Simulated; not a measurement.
**Bi2S2O (P4/nmm): the dielectric response by several routes**

Aim: the electronic dielectric constant of Bi2S2O (P4/nmm) by perturbation theory, a sum over states and the RPA step of G0W0.

Program: an electronic-structure code. Level of theory: linear response on r2SCAN, plane waves, PAW. Results are calculated unless marked as measured.

Report form: the programs' logs are mostly left out.

## (1) Starting point

Symmetry: P4/nmm, No. 129, tetragonal system. The conventional cell has a = 3.954 Å, b = 3.954 Å, c = 14.051 Å, α = 90.00°, β = 90.00°, γ = 90.00°. Nearest to Bi lie 5 S at 2.52 to 2.82 Å. Nearest to Bi lie 4 O at 2.34 Å and 4 S at 3.12 Å. Nearest to S lie 4 Bi at 2.82 Å. S has 5 Bi at 2.52 to 3.12 Å nearest. Nearest to O lie 4 Bi at 2.34 Å. Farther neighbours and most contacts between anions are not listed.

The cell and positions are those that the Materials Project relaxed with its own functionals (PBE, PBE+U or r2SCAN), kept fixed. Spin-orbit coupling is left out unless a step names it. The default PAW set here is soft_2. Its files were made with PBE.

## (2) Response to a homogeneous field

ε∞ sets how strongly the crystal screens. Perturbation theory gives it with local fields and without a sum over empty bands.

This step: dielectric response by perturbation theory, r2SCAN, plane waves, PAW.

Input file input.yaml:

```yaml
crystal:
  lattice:
    - [3.95410139, 0.0, 0.0]
    - [0.0, 3.95410139, 0.0]
    - [0.0, 0.0, 14.05057958]
  atoms:
    - { symbol: Bi, position: [0.0, 0.5, 0.86649583] }
    - { symbol: Bi, position: [0.5, 0.0, 0.13350417] }
    - { symbol: Bi, position: [0.5, 0.0, 0.58909314] }
    - { symbol: Bi, position: [0.0, 0.5, 0.41090686] }
    - { symbol: S, position: [0.5, 0.0, 0.89431341] }
    - { symbol: S, position: [0.0, 0.5, 0.10568659] }
    - { symbol: S, position: [0.0, 0.5, 0.68748752] }
    - { symbol: S, position: [0.5, 0.0, 0.31251248] }
    - { symbol: O, position: [0.0, 0.0, 0.5] }
    - { symbol: O, position: [0.5, 0.5, 0.5] }
kpoints:
  mp_grid: { grid: [6, 6, 2] }
hamiltonian:
  xc: r2scan
scf:
  occupations: { method: fixed }
dielectric: {}
```

On the command line:

```sh
dft run input.yaml --threads 3 --pin off --max-ram 92160MiB --backend cuda --events-out ev --progress --plain --runs-dir out --devices 1 --max-vram 13GiB
```

Wall time 77 s (1 × NVIDIA H100 80GB HBM3 (shared by 6 runs) with 3 threads of AMD EPYC 7R13 (Zen 3), shared host); peak memory 3.7 GiB; 2.1 min of CPU time.

This step gave:

```yaml
stated_error_of_eps_infinity: 0.14
```

One over ε∞ averages 0.08, well under the quarter of exact exchange in PBE0, which by this rule of thumb may open the gap too far.

High-frequency dielectric tensor:

```
15.44  0.00  0.00
 0.00 15.44  0.00
 0.00  0.00  8.47
```

Born effective charge (e), principal values of the symmetric part by kind of site:

```
atom  atoms with these values    low  middle   high   mean
 Bi1                        2   4.26    6.58   6.58   5.81
 Bi3                        2   4.76    5.76   5.76   5.42
  S5                        2  -6.61   -6.61  -1.74  -4.99
  S7                        2  -3.73   -2.09  -2.09  -2.64
  O9                        2  -3.63   -3.63  -3.55  -3.61
```

In full for O9:

```
-3.63  0.00  0.00
 0.00 -3.63  0.00
 0.00  0.00 -3.55
```

## (3) Independent-particle spectrum

The independent-particle spectrum shows where the oscillator strength lies, before excitons and local fields.

This step: independent-particle optics on r2SCAN, plane waves, PAW.

input.yaml: that of step 2 with these lines changed.

```diff
@@ -22,2 +22,4 @@
   occupations: { method: fixed }
-dielectric: {}
+  n_extra_bands: 150
+output:
+  optics: { e_range: [0, 25], de: 0.1, sigma: 0.2 }
```

Elapsed: 85 s, on 1 × NVIDIA H100 80GB HBM3 (shared by 6 runs) with 3 threads; peak memory 3.4 GiB; 2.2 min of CPU time.

Numbers from this step:

- ε∞ without local fields (xx, yy, zz): 15.59, 15.59, 9.221
- electrons in the f-sum (xx, yy, zz): 96.07, 96.07, 96.28
- bands in the explicit sum (the static value is completed to all bands): 198

The sum gives ε∞ = 15.59 and 9.22 without local fields.

The ε₂ has structure finer than the step of the table below, so its rows give means over 1 eV, whole bins alone (the curve runs from 0 to 25 eV). Peaks (eV: height): xx=yy 2.3: 21.4, 5.0: 11.8; zz 5.1: 17.7.

Independent particles, no local fields, Gaussian width 0.2 eV. The ε₂ by photon energy; means over each step:

```
photon energy (eV)  xx=yy      zz
                 1   1.70  0.0352
                 2   16.3    2.65
                 3   15.0    5.09
                 4   9.67    10.2
                 5   10.8    15.3
                 6   6.97    7.86
                 7   3.52    4.40
                 8   3.53    4.28
                 9   3.53    3.17
                10   2.63    3.29
                11   2.02    2.70
                12   1.61    1.73
                13   1.26    1.27
                14   1.26    1.27
                15   1.19    1.27
                16   1.04   0.895
                17  0.781   0.624
                18  0.496   0.472
                19  0.395   0.388
                20  0.295   0.313
                21  0.239   0.255
                22  0.194   0.222
                23  0.164   0.194
                24  0.142   0.179
```

Independent particles, no local fields, Gaussian width 0.2 eV. Table of loss function by photon energy; read off at these points:

```
photon energy (eV)    xx=yy      zz
               0.0        0       0
               1.0  0.00175  8.6e-5
               2.0   0.0256  0.0199
               3.0   0.0608  0.0228
               4.0    0.110  0.0497
               5.0   0.0847  0.0547
               6.0    0.121   0.108
               7.0    0.230   0.222
               8.0    0.269   0.201
               9.0    0.261   0.320
              10.0    0.299   0.294
              11.0    0.415   0.314
              12.0    0.525   0.370
              13.0    0.766   0.704
              14.0    0.774   0.765
              15.0    0.839   0.740
              16.0    0.968   0.950
              17.0     1.09    1.50
              18.0     1.99    2.18
              19.0     2.55    2.53
              19.6     2.74    2.37
              20.0     2.37    1.82
              21.0     1.53    1.39
              22.0    0.982   0.889
              23.0    0.535   0.546
              24.0    0.343   0.384
              25.0    0.252   0.292
```

Independent particles, no local fields, Gaussian width 0.2 eV. The ε₁ by photon energy:

```
photon energy (eV)   xx=yy       zz
                 0    15.6     9.19
                 1    19.5     9.84
                 2    19.4     12.1
                 3    6.27     12.5
                 4   0.920     10.0
                 5   0.675     4.88
                 6   -2.93    -3.66
                 7   -1.85   -0.974
                 8   0.590   -0.515
                 9   -1.10   -0.723
                10   -1.38   -0.266
                11  -0.859    -1.06
                12  -0.706    -1.30
                13  -0.343   -0.462
                14  -0.160   -0.344
                15  -0.175   -0.305
                16  -0.187   -0.372
                17  -0.356   -0.181
                18  -0.123  -0.0345
                19  0.0310   0.0706
                20   0.194    0.271
                21   0.313    0.340
                22   0.403    0.447
                23   0.530    0.562
                24   0.629    0.652
                25   0.823    0.840
```

## (4) RPA screening from the G0W0 run

G0W0 replaces the xc potential by the self-energy, built once from these orbitals. Only a window of levels is corrected, while the sums run over the empty bands that the input names.

This step: G0W0 on r2SCAN, plane waves, PAW.

input.yaml: that of step 3 with these lines changed.

```diff
@@ -17,3 +17,3 @@
 kpoints:
-  mp_grid: { grid: [6, 6, 2] }
+  mp_grid: { grid: [4, 4, 2] }
 hamiltonian:
@@ -22,4 +22,7 @@
   occupations: { method: fixed }
-  n_extra_bands: 150
-output:
-  optics: { e_range: [0, 25], de: 0.1, sigma: 0.2 }
+gw:
+  n_empty_bands: 1009
+  ecut_chi: 160.0
+  qp_bands: [v3, c3]
+  qp_kpoints: band_edges
+  screening: { model: contour_deformation }
```

Wall time 76 s (1 × NVIDIA H100 80GB HBM3 (shared by 6 runs) with 3 threads); peak memory 4.6 GiB; 2 min of CPU time.

This step gave:

| Item | Value |
| --- | --- |
| bands summed | 1057 |
| RPA ε∞ on this mesh (eigenvalues) | 8.050, 21.87, 21.87 |
| plane waves in the screening matrix | 989 |
| G0W0 gap on the mesh | 1.377 eV |
| k of the valence top | 0, -0.5, 0 |
| k of the conduction bottom | 0, -0.5, 0 |
| starting gap on the mesh | 1.189 eV |
| least direct G0W0 gap on the computed points | 1.377 eV |

The gap on the mesh goes from 1.19 eV to 1.38 eV, a correction of +0.19 eV. Between the two edge states, bare exchange in place of the xc potential would open the gap by 4.23 eV, and correlation takes back 4.05 eV.

Mean over the mesh in bins of 0.25 1/Å. Static inverse dielectric function, diagonal against length of q+G:

```
length of q+G (Å⁻¹)  static inverse dielectric function, diagonal
               0.22                                         0.138
               0.53                                         0.187
               0.79                                         0.262
               1.00                                         0.331
               1.26                                         0.414
               1.51                                         0.487
               1.76                                         0.556
               2.02                                         0.623
               2.26                                         0.674
               2.50                                         0.722
               2.76                                         0.763
               3.00                                         0.797
               3.25                                         0.828
               3.50                                         0.854
               3.74                                         0.877
               4.01                                         0.899
               4.26                                         0.916
               4.50                                         0.929
               4.75                                         0.941
               5.00                                         0.951
               5.25                                         0.959
               5.50                                         0.966
               5.75                                         0.972
               6.00                                         0.978
               6.25                                         0.982
               6.43                                         0.984
```

## (5) The values together

Times are wall times on 1 × NVIDIA H100 80GB HBM3 (shared by 6 runs) with 3 threads of AMD EPYC 7R13 (Zen 3), shared host, good to a factor of about two.

```
                                          method                            mesh  ε∞, low  middle   high   mean  time
perturbation theory (local fields and xc kernel)  6×6×2 (response on 128 points)     8.47   15.44  15.44  13.12  77 s
               sum over states (no local fields)                           6×6×2     9.22   15.59  15.59  13.47  85 s
           RPA with local fields, on the GW mesh                           4×4×2     8.05   21.87  21.87  17.26  76 s
```

## (6) What came out

| Property | Result |
| --- | --- |
| perturbation theory (local fields and xc kernel) | 8.47, 15.44, 15.44 |
| sum over states (no local fields) | 9.22, 15.59, 15.59 |
| RPA with local fields, on the GW mesh | 8.05, 21.87, 21.87 |

In words: Mean Born effective charge: Bi1 5.81, Bi3 5.42, S5 -4.99, S7 -2.64, O9 -3.61 e. The most distinct maxima of the ε₂ (xx=yy) lie at 2.3 and 5.0 eV, the highest at 2.3 eV. The loss function (xx=yy) has its highest peak at 19.6 eV. The sum without local fields gives 13.47 in the mean against 13.12 by perturbation theory; local fields lower ε∞ and the xc kernel gives part of it back, though the sum also carries the error of its own mesh. The RPA values on the 4×4×2 mesh average 1.32 times those of perturbation theory (means 17.26 and 13.12, which can hide unlike anisotropies). Without the xc kernel RPA should lie a little lower; it lies higher here. Perturbation theory sums its response on a denser mesh of its own, so the coarser sum of the GW run is the likely cause. Ions are clamped, so the lattice part of the static constant is not in these numbers.

[Paths, hosts, dates, memory and timing lines, banners, echoed tables and standing remarks are left out of the program output.]

[Logs are printed without paths, hosts, clocks, repeated set-up lines and the standing remarks that a program may print on its own settings, such as how far it seeks lower states.]

[Runs of the session that timed out or met a known fault of the program may be left out.]

[Cells called generated may have been cut or substituted from an entry of the Crystallography Open Database or the Materials Project.]

[Hosts, paths, dates, database ids (printed as entryN), source tags and the programs' standing remarks are cut or masked in the printed files.]
